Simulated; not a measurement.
# The antisite B_Ga in GaBO3 (R-3c) at charge 0, part 2 of 3

One charge state (0) of a antisite in GaBO3 (R-3c), run in a cell of 80 host atoms with 1 Ga taken out and 1 B put in.

Plane-wave PAW DFT, PBEsol; relaxation and single points of a defect supercell.

So far. Step 2 (Geometry, PBEsol): Among the atoms that came to bonding distance: O46–B72 1.40 Å (from 1.99); O59–B72 1.42 Å (from 1.99); O70–B72 1.41 Å (from 1.99).

### 3. Levels and charges at this geometry

Level of this step: plane-wave PAW DFT, PBEsol; single point of a neutral defect supercell on the structure relaxed with PBEsol.

The relaxed structure is kept and the sampling changed to a 2×2×2 shifted mesh. This run also reports how far each state near the gap is spread.

The sampling is now a 2×2×2 shifted mesh.

File q0.point/input.yaml:

```yaml
crystal:
  checkpoint: "../q0.relax.run"
  host: checkpoint
basis:
  ecutwfc: 420
  xc_grid: 2
hamiltonian:
  xc: pbesol
kpoints:
  mp_grid: { grid: [2, 2, 2], shift: [0.5, 0.5, 0.5] }
scf:
  occupations: { method: fermi_dirac, width: 0.01 }
  max_iter: 80
output:
  forces: true
  eigenvalues: true
  charged_corrections:
    epsilon: [3.9, 3.9, 3.48]
    static_epsilon: [10.39, 10.39, 11.08]
    defect_position: [0.5, 0.5, 0.5]
  eigenstates: { localisation: true }
  populations: true
  band_densities: [{ bands: [v1, v1] }, { bands: [c1, c1] }]
  write_density: true
  write_potential: true
  volumetric_format: npy
checkpoint:
  read: "../q0.relax.run"
  write: "../q0.point.run"
  compress: false
  write_wavefunctions: false
  write_every: 100000
```

Command:

```sh
$ dft run input.yaml --threads 4 --pin off --max-ram 7536MiB --backend cpu --events-out ev --progress --plain --runs-dir out
```

Numbers of over 12 decimals in the logs are rounded to 6 here.

The log of the run:

```text
[...]
crystal.checkpoint: the structure is that of <dir>, a `relax` run, at its step 11: its result, under pbesol at a charge of 0 e; 80 atoms read, 0 with a starting moment; crystal.structure_sha256 for this input is
[...]
Crystal: 80 atoms, lattice volume = 688.139 Å³
Basis set: ecut = 420 eV, 13447 PW (Γ), exchange–correlation on 150×150×150 points (8 copies of the dense FFT grid, shifted against one another)
Bands: 347, of which v1, the nominal top of the filled ones, is band 267 counted from 1 (266 counted from 0)
Symmetry: 1 space group operations
[...]
k-points: 4 of 8 (time reversal used)
[...]
iter 1 solved again at ethr=1.15e-6 eV; its pass at ethr=3.10e-3 eV (dr2=6.13e-3 eV) is discarded
[...]
SCF iter   6: F=-85714.882796 eV  HF=-85714.882796 eV  |F-HF|=1.67e-8  |Δ(HF+E_count)|=   5.89e-7  Δρ=3.30e-6  dr2=6.69e-8  ethr=1.87e-11  ⟨swp⟩=8.8  Hψ=8617  notcnv=0
SCF 1 converged in 6 iterations: F = -85714.882796 eV  dr2 = 6.69e-8
[...]
SCF converged after 6 iterations
Free energy (F): -85714.882796 eV
[...]
Internal energy: -85714.882796 eV  (E = F + TS)
E sigma→0 (E₀):  -85714.882796 eV
Fermi energy:    9.716623 eV
[...]
--- Forces (eV/Å), atoms counted from 1 ---
  atom   1  Ga     0.00279337    -0.00209868    -0.00258370
  atom   2  Ga    -0.00099548     0.00556007    -0.00145354
  [... 11 atoms left out ...]
  atom  14  B      0.01038138    -0.00016784    -0.00437530
  atom  15  O      0.00233166     0.02229863     0.04430320
  [... 8 atoms left out ...]
  atom  24  B      0.01675632     0.00502979    -0.00113616
  [... 2 atoms left out ...]
  atom  27  O      0.01117287    -0.03223683     0.04697773
  [... 10 atoms left out ...]
  atom  38  O      0.02920946     0.00372279    -0.04645351
  [... 7 atoms left out ...]
  atom  46  O     -0.00879313     0.02878887    -0.08610847
  [... 6 atoms left out ...]
  atom  53  B      0.01603998     0.00334459     0.00329093
  [... 5 atoms left out ...]
  atom  59  O      0.04057153    -0.00776789     0.06812184
  [... 10 atoms left out ...]
  atom  70  O     -0.07118858    -0.00181653     0.02956887
  [... 1 atom left out ...]
  atom  72  B     -0.01038389    -0.02492986    -0.01843385
  [... 8 atoms left out ...]
  max |Σ_I F_I| component: 8.70e-5 eV/Å
--- Band table (eV) ---
[...]
[... further k-points left out ...]
--- Löwdin populations: 80 sites ---
  site symbol       q [e]
     0     Ga     11.9712
     1     Ga     11.9701
  [... 11 atoms left out ...]
    13      B      2.4254
    14      O      6.4997
  [... 8 atoms left out ...]
    23      B      2.3835
  [... 2 atoms left out ...]
    26      O      6.5047
  [... 10 atoms left out ...]
    37      O      6.5032
  [... 7 atoms left out ...]
    45      O      6.3464
  [... 6 atoms left out ...]
    52      B      2.4358
  [... 5 atoms left out ...]
    58      O      6.3615
  [... 10 atoms left out ...]
    69      O      6.3509
  [... 1 atom left out ...]
    71      B      2.3107
  [... 8 atoms left out ...]
  spilling = 0.004682 (of n_electrons = 534.000000)
--- Band densities, each state counted as filled ---
  window                                       electrons  max residual (eV)  cut levels
  bands: [v1, v1]                               2.000000             1.3e-9           0
  bands: [c1, c1]                               2.000000             1.4e-4           0
```

Wall time 76 s (4 threads of Arm Neoverse V2, shared host); peak memory 4.4 GiB.

Under PBEsol at a 2×2×2 shifted mesh the largest force component on this structure is 0.09 eV/Å.

From eigenstates.tsv, first k-point; energies on the run's zero. The participation number counts the atoms that a state is spread over, of 80; bands count from 0.

| spin | band | energy (eV) | occupation | participation | largest share on | share |
| --- | --- | --- | --- | --- | --- | --- |
| both | 261 | 7.343 | 2.00 | 20.4 | O38 | 0.11 |
| both | 262 | 7.408 | 2.00 | 18.5 | O76 | 0.13 |
| both | 263 | 7.442 | 2.00 | 17.2 | O75 | 0.14 |
| both | 264 | 7.591 | 2.00 | 11.0 | O15 | 0.22 |
| both | 265 | 7.631 | 2.00 | 6.3 | O38 | 0.37 |
| both | 266 | 7.863 | 2.00 | 5.2 | O27 | 0.32 |
| both | 267 | 11.570 | 0.00 | 57.6 | Ga51 | 0.05 |
| both | 268 | 12.065 | 0.00 | 56.3 | Ga41 | 0.06 |
| both | 269 | 12.761 | 0.00 | 14.2 | B72 | 0.19 |
| both | 270 | 13.011 | 0.00 | 25.3 | Ga41 | 0.16 |
| both | 271 | 13.106 | 0.00 | 48.6 | Ga1 | 0.06 |

Under PBEsol at the first k-point of a 2×2×2 shifted mesh, the highest filled state is spread over 5 of 80 atoms, and the lowest empty one, 3.71 eV above it, is spread over 58 of 80 atoms.

Löwdin populations of the atoms near the centre, and their excess over far atoms of the same element, which can also hold differences between inequivalent host sites (the log counts sites from 0):

| atom | distance from the centre (Å) | electrons | excess |
| --- | --- | --- | --- |
| B72 | 0.92 | 2.311 | -0.105 |
| O59 | 1.75 | 6.361 | -0.125 |
| O46 | 1.79 | 6.346 | -0.140 |
| O70 | 1.85 | 6.351 | -0.136 |
| O38 | 2.10 | 6.503 | 0.017 |
| O15 | 2.11 | 6.500 | 0.013 |
| O27 | 2.12 | 6.505 | 0.018 |
| B24 | 2.80 | 2.383 | -0.032 |

Smooth density of the highest filled band in the ac plane at fractional y = 0.500, through the centre, with atoms of O and Ga and B within 0.45 Å of it.

Ten steps, logarithmic in the rise over the least value, from '_' (0.000 Å⁻³) to '@' (0.077 Å⁻³), each cell a mean:
```
--::..____________________________________________....__..::
--::::..________________________________________________..--
++++==::..______________________________________________..--
++####++..______________________________________________..--
==##@@%%::..____..::::....______..::..____________________..
..--**##%%##--____::==--==::______::::....______....::::____
______++@@@@++::____::--====::______..__..________..::::..__
______..==**++::________..::::..______________________....__
__________..::::::..________________________________________
__________::++**##++--..____________________________________
______......++##@@@@##==..__________________________________
______..::::::**%%@@@@##==..________________________________
________::--::::**%%@@%%**--________________________________
__________..::..::++**##++--..______________________________
__________________..--====--..______________________________
______________________......______....______________________
__........________....____________::--::..__________________
____....::..______::==--::..______..----::..________....____
__________..______..--==--::..________....__________..::::__
____________________..::::::..________________________::::..
____________________________________________....____________
____________________________________________..::::..________
..__________________________________________..::--::..__....
--..__________________________________________..::::......--
```
Columns run along a (10.8 Å), rows up along c (10.8 Å). Atoms in or near the plane, at fractional coordinates: O at (0.13, 0.28), O at (0.12, 0.77), Ga at (0.01, 0.99), O at (0.38, 0.23), Ga at (0.00, 0.50), O at (0.38, 0.73), O at (0.62, 0.29), O at (0.63, 0.78), Ga at (0.50, 0.00), O at (0.89, 0.21), B at (0.59, 0.41), O at (0.87, 0.73).

Smooth density of the lowest empty band in the ac plane at fractional y = 0.500, through the centre, with atoms of O and Ga and B within 0.45 Å of it.

Ten even steps from '0' (-3.92 × 1e-2 Å⁻³) to '9' (2.47 × 1e-2 Å⁻³), each cell a mean:
```
247766666666677358766666666677
777766666666667889876666666666
666666666666666677876666666666
666666666666666666666666666666
668866666666666667766666666666
667766666666666666776666677666
666666666666766666666666668766
666666666666666666666666666666
666666666666666666666666666666
666666666666666666666666667776
766666666666666666666666666776
266666666666667886666666666773
467666666666667898666666666676
777666666666666789776666666666
666666666666666666678766666666
666666666666666666667766666666
667766666666666668976666666666
666766666666666667997666666666
666666666667976666677666667766
666666666666776666666666666666
666666666666666666666666666666
666666666666776666666666667777
776666666666776776666666666777
277666666666772067666666666674
```
Columns run along a (10.8 Å), rows up along c (10.8 Å). Atoms in or near the plane, at fractional coordinates: O at (0.13, 0.28), O at (0.12, 0.77), Ga at (0.01, 0.99), O at (0.38, 0.23), Ga at (0.00, 0.50), O at (0.38, 0.73), O at (0.62, 0.29), O at (0.63, 0.78), Ga at (0.50, 0.00), O at (0.89, 0.21), B at (0.59, 0.41), O at (0.87, 0.73).

Valence density in the ac plane at fractional y = 0.500, through the centre, with atoms of O and Ga and B within 0.45 Å of it. It is the smooth field of the valence electrons, not physical close to the nuclei.

Ten steps, logarithmic in the rise over the least value, from '_' (0 e/Å³) to '@' (30 e/Å³), each cell a mean:
```
@@%%==........________....::**%%##==........________....::**
==++==::..__..______________..--==--..____..______________..
..::::..________....__________..::::..________..____________
..------..______..::::..______..----::..______..::::..______
..--++++==..____..--====::..__..--++++==::____..--==--::____
__::++****==..__..--++**++--..__::==****==..__..--++**++::__
____::==++==::____..--++**==::____::==++==::..__..==****==::
______..::--::..______::====::..____..::--::..____..--====::
..________....__________......__________......______..::::::
..__________________________________________....____..::::::
++::____________....__________________________........::++##
@@**::......____......__________..........____........::++@@
@@##==........______..__________....::--::..______......::**
--==--..____..________________......::----::..____________..
..::::..______________________..::--::::::::....____________
..------..______..::::..______..--++++--::............______
..--++++==..____..--====::____..--++**++--..__..::----::____
__::==****==..__..--++**++--..__..--****++::....::==++++--..
____::==++==::____..==++**++::____..--====::..__..--++**++::
..____..::--::..____..--====--..______..::....____..--++++--
..________......______..::::::..____________________..::--::
..______________..____..::::::..______________________..::::
==..____________........::++##++::____________........::==**
@@**::......______........++@@@@**::......______........++%%
```
Columns run along a (10.8 Å), rows up along c (10.8 Å). Atoms in or near the plane, at fractional coordinates: O at (0.13, 0.28), O at (0.12, 0.77), Ga at (0.01, 0.99), O at (0.38, 0.23), Ga at (0.00, 0.50), O at (0.38, 0.73), O at (0.62, 0.29), O at (0.63, 0.78), Ga at (0.50, 0.00), O at (0.89, 0.21), B at (0.59, 0.41), O at (0.87, 0.73).

(Part 2 of 3 ends here.)

[Logs are printed without paths, hosts, clocks, repeated set-up lines and the standing remarks that a program may print on its own settings, such as how far it seeks lower states.]

[Hosts, paths, dates, database ids (printed as entryN), source tags and the programs' standing remarks are cut or masked in the printed files.]

[A defect's name tells the site on which it was built; relaxed atoms can leave that site.]

[For some hosts the program warned that the k-mesh of the response run may be too coarse for force constants and the static dielectric constant; such warnings are not shown here.]
